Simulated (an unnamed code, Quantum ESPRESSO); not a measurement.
# ScS (Fm-3m): electron–phonon coupling with Quantum ESPRESSO, part 3 of 5

Each step names its level of theory.

So far, highest frequency, solved or plainly interpolated (cm⁻¹): step 4 (phonons and couplings with ph.x: Fermi–Dirac smearing of …) 337. The relaxed cell has a = 5.146 Å (conventional setting).

### 5. Deformation potentials: PseudoDojo files, cutoff 1061.24 eV, Fermi–Dirac smearing of 0.1 eV

The exported deformation potentials allow the same Gaussian double-delta sums that other programs print.

This step: DFT PBEsol, scalar-relativistic, plane waves, PseudoDojo norm-conserving pseudopotentials (unnamed code).

Input file input.yaml:

```yaml
crystal:
  lattice:
    - [0.0, 2.5731822063, 2.5731822063]
    - [2.5731822063, 0.0, 2.5731822063]
    - [2.5731822063, 2.5731822063, 0.0]
  atoms:
    - { symbol: Sc, position: [0.5, 0.5, 0.5] }
    - { symbol: S, position: [0.0, 0.0, 0.0] }
kpoints:
  mp_grid: { grid: [8, 8, 8] }
hamiltonian:
  xc: pbesol
  pseudopotentials: { kind: nc, accuracy: standard }
scf:
  occupations: { method: fermi_dirac, width: 0.1 }
  n_extra_bands: 14
output:
  eigenvalues: true
basis:
  ecutwfc: 1061.244
phonons:
  method: dfpt
  qmesh: [2, 2, 2]
  temperatures: { t_max: 1000, t_step: 50 }
  qpath:
    path:
      - [[0.0, 0.0, 0.0], [0.5, 0.0, 0.5], [0.625, 0.25, 0.625]]
      - [[0.375, 0.375, 0.75], [0.0, 0.0, 0.0], [0.5, 0.5, 0.5], [0.5, 0.25, 0.75], [0.5, 0.0, 0.5]]
    npoints: 10
  electron_phonon_deformation_potentials: { window_half_width: 2.5 }
```

Launch:

```sh
$ dft run input.yaml --threads 4 --pin off --max-ram 8192MiB --backend cpu --events-out ev --progress --plain --runs-dir out
```

Numbers of over 12 decimals in the logs are rounded to 6 here.

Output:

```text
Warning: basis.ecutwfc = 1061.244 eV is below the records' recommended 1061.244064 eV, and the density's cutoff is lower with it unless basis.ecutrho_ratio is high enough to keep the records' density cutoff: compare with a run at a higher cutoff
[...]
Crystal: 2 atoms, lattice volume = 34.075 Å³
Basis set: ecut = 1061.244 eV, 2685 PW (Γ), exchange–correlation on 80×80×80 points (8 copies of the dense FFT grid, shifted against one another)
Bands: 23, of which v1, the nominal top of the filled ones, is band 9 counted from 1 (8 counted from 0)
Symmetry: 48 space group operations
k-points: 29 of 512
[...]
SCF iter   1: F=—  HF=-1618.960433 eV  |F-HF|=—  |Δ(HF+E_count)|=         —  Δρ=3.41e-2  dr2=4.55e-1  ethr=3.10e-3  ⟨swp⟩=6.0  Hψ=3955  notcnv=0  defer=13
[...]
SCF iter   8: F=-1618.839402 eV  HF=-1618.839402 eV  |F-HF|=1.82e-12  |Δ(HF+E_count)|=  1.50e-10  Δρ=1.62e-7  dr2=2.76e-12  ethr=1.00e-12  ⟨swp⟩=11.4  Hψ=4204  notcnv=0
SCF 1 converged in 8 iterations: F = -1618.839402 eV  dr2 = 2.76e-12
phonons: the bands overlap, so this run is a metal and interpolates without the dipole-dipole term. If the crystal is really an insulator or semiconductor, its LO-TO splitting is missing
NSCF: frozen V_eff on 29 k-points
[...]
DFPT response loops at q = (0, 0, 0) (fractional): preconditioner auto → Kerker (q_TF=auto, 2.430 Å⁻¹) (partly filled bands, converged f_vac=0.000); β = 1.00, the filter's whole step (`scf.mixing.beta` (0.50) is not read by the response loops under this deck's `scf.mixing.preconditioner`; to damp them name `kerker` or `kerker_dos`, under which they read `scf.mixing.beta`, and type it under 1.00, their step now; both keys bind the ground state too); Anderson in place of MSR1; while a model of the screening serves, it and β = 1 on shorter waves in the place of filter and β
[...]
SCF converged after 8 iterations
Free energy (F): -1618.839402 eV
[...]
Internal energy: -1618.799513 eV  (E = F + TS)
E sigma→0 (E₀):  -1618.819457 eV
Entropy (-TS):   -0.039889 eV (-19.944 meV/atom)
Fermi energy:    12.521207 eV
[...]
--- Band table (eV; the first three rows and the last of 29) ---
  k-point 0: bands = [... 5 lower, 9.5881, 9.5881, 9.5881, 12.1857, 12.1857, 12.1857, 12.7118, 12.7118, ... 10 higher]
  k-point 1: bands = [... 5 lower, 8.5686, 9.0710, 9.0710, 12.4571, 12.4571, 12.4684, 13.4339, 13.4339, ... 10 higher]
  k-point 2: bands = [... 5 lower, 6.8600, 8.2617, 8.2617, 12.8782, 13.0924, 13.0924, 14.9246, 14.9246, ... 10 higher]
  k-point 28: bands = [... 5 lower, 6.7204, 6.7204, 7.0795, 13.3438, 13.3438, 14.5099, 14.9288, 14.9696, ... 10 higher]
--- Phonons (Γ-DFPT): 2 representative perturbations + reference (Σ response iterations 10) ---
  ASR residual: 1.132e-3 → 0.000e0 eV/Å²; symmetrization residual: 3.326e-11 eV/Å²
  ASR residual per site (eV/Å²): 1.13e-3 2.90e-5
  Γ frequencies (cm⁻¹): 0.00 0.00 0.00 324.37 324.37 324.37
--- Phonons (arbitrary-q DFPT): 3 irreducible q on the 2×2×2 mesh ---
  q = [0.0000, 0.0000, 0.0000] (star 1, of the zone-centre solve; hermiticity 9.17e-12, symmetrization 8.34e-15): -0.00 0.00 0.00 324.37 324.37 324.37
  q = [0.0000, 0.0000, -0.5000] (star 4, 2 solved perturbations in 150 linear systems a pass and spin channel, the states on 65 of 512 k-point pairs; hermiticity 2.00e-13, symmetrization 9.26e-14): 72.51 187.39 187.39 281.90 281.90 319.03
[...]
sum rule: each row above includes the acoustic sum rule's correction from the zone centre's row sums; it moved no ω² by more than (2.62 cm⁻¹)²
  mesh force constants: q→R imaginary residual 3.97e-17; ASR residual 1.132e-3 → 0.000e0 eV/Å²; symmetrization residual 5.329e-15 eV/Å²
  interpolated dispersion: 62 rows × 6 modes
  density of states and harmonic sums: on the 22×22×22 q-mesh, interpolated from the force constants of a 2×2×2 supercell (no non-analytic term)
  largest difference from the sums on the solved wave vectors: F 7.03e-2 eV, S 1.03e-4 and C_V 3.23e-5 eV/K
  zero-point energy: 0.081628 eV/cell   skipped modes (ω ≤ 0): 3   left out of the sums: 4.70e-5 of the cell's modes: C_V's classical limit lies that fraction below 3 k_B per atom; for a crystal, a wire or a layer, F and S can be off by more, and a phonons.interpolated_qmesh denser along its periods is the remedy for the sampling
Electron–phonon deformation potentials of 3 wavevectors written to <dir>
```

Run time: 37 s. Hardware: 4 threads of Arm Neoverse N1, shared host; peak memory 2 GiB; 2.2 min of CPU time.

In the SCF lines HF is the Harris–Foulkes energy and dr2 the Hartree energy of the density residual, in eV; the loop may stop once dr2 is under the threshold and the program's other checks hold. Hψ counts applications of the Hamiltonian.

Numbers from this step:

```
zero point energy                                                              : 0.08163 eV/cell
share of imaginary modes in the plain interpolation between solved wavevectors : 0
highest frequency, solved or plainly interpolated                              : 337.9 cm⁻¹
Debye temperature (second moment)                                              : 446 K
```

Allen's double-delta sum on the run's k mesh, delta = exp(-(x/sigma)^2)/(sigma sqrt(pi)); at the zone centre the sum is no linewidth. Double-delta sums:

```tsv
q1	q2	q3	star	mode	omega (meV)	lambda_q, sigma 0.05 eV	lambda_q, sigma 0.1 eV	lambda_q, sigma 0.2 eV	lambda_q, sigma 0.3 eV	lambda_q, sigma 0.4 eV	half width at sigma 0.2 (meV)	<D²> at sigma 0.2 ((eV/Å)²)	nesting at sigma 0.2 (1/eV²)
0	0	0	1	1	-2.68e-7	-	-	-	-	-	5.03e-5	1.29e-4	2.289
0	0	0	1	2	4.61e-7	-	-	-	-	-	5.03e-5	1.29e-4	2.289
0	0	0	1	3	6.13e-7	-	-	-	-	-	5.03e-5	1.29e-4	2.289
0	0	0	1	4	40.22	0.0113	0.01508	0.02603	0.02963	0.03065	0.08976	0.23	2.289
0	0	0	1	5	40.22	0.0113	0.01508	0.02603	0.02963	0.03065	0.08976	0.23	2.289
0	0	0	1	6	40.22	0.0113	0.01508	0.02603	0.02963	0.03065	0.08976	0.23	2.289
0	0	-0.5	4	1	8.99	5.66e-8	0.2683	4.262	4.648	4.431	0.7343	10.02	0.4297
0	0	-0.5	4	2	23.23	0.01917	0.06509	0.1027	0.09428	0.08926	0.1181	1.612	0.4297
0	0	-0.5	4	3	23.23	0.01917	0.06509	0.1027	0.09428	0.08926	0.1181	1.612	0.4297
0	0	-0.5	4	4	34.95	0.001093	0.004585	0.02246	0.02439	0.02382	0.05849	0.7983	0.4297
0	0	-0.5	4	5	34.95	0.001093	0.004585	0.02246	0.02439	0.02382	0.05849	0.7983	0.4297
0	0	-0.5	4	6	39.55	3.35e-10	0.001718	0.03394	0.03779	0.03387	0.1132	1.545	0.4297
0	-0.5	-0.5	3	1	14.25	0.05082	0.02322	0.01046	0.01046	0.02073	0.00453	0.06961	0.3816
0	-0.5	-0.5	3	2	14.25	0.05082	0.02322	0.01046	0.01046	0.02073	0.00453	0.06961	0.3816
0	-0.5	-0.5	3	3	14.78	0.5371	0.2969	0.1142	0.07163	0.07562	0.05317	0.8171	0.3816
0	-0.5	-0.5	3	4	40.41	0.02344	0.01072	0.01459	0.02218	0.02555	0.0508	0.7806	0.3816
0	-0.5	-0.5	3	5	40.41	0.02344	0.01072	0.01459	0.02218	0.02555	0.0508	0.7806	0.3816
0	-0.5	-0.5	3	6	41.89	0.04658	0.02575	0.009881	0.006289	0.008189	0.03697	0.5681	0.3816
```

Mean over the q mesh without its centre; few wavevectors enter, so none of the widths can be taken as converged. Coupling constant λ, lambda against Gaussian width:

```tsv
Gaussian width (eV)	coupling constant λ, lambda
0.050	0.337
0.100	0.401
0.200	2.67
0.300	2.87
0.400	2.76
```

Among the solved wavevectors the lowest mode, translations apart, is 72.5 cm⁻¹, so these are real on this k mesh.

(Part 3 of 5 ends here.)

[Logs are printed without paths, hosts, clocks, repeated set-up lines and the standing remarks that a program may print on its own settings, such as how far it seeks lower states.]

[Hosts, paths, dates, database ids (printed as entryN), source tags and the programs' standing remarks are cut or masked in the printed files.]

[This study's Quantum ESPRESSO runs used version 7.5.]
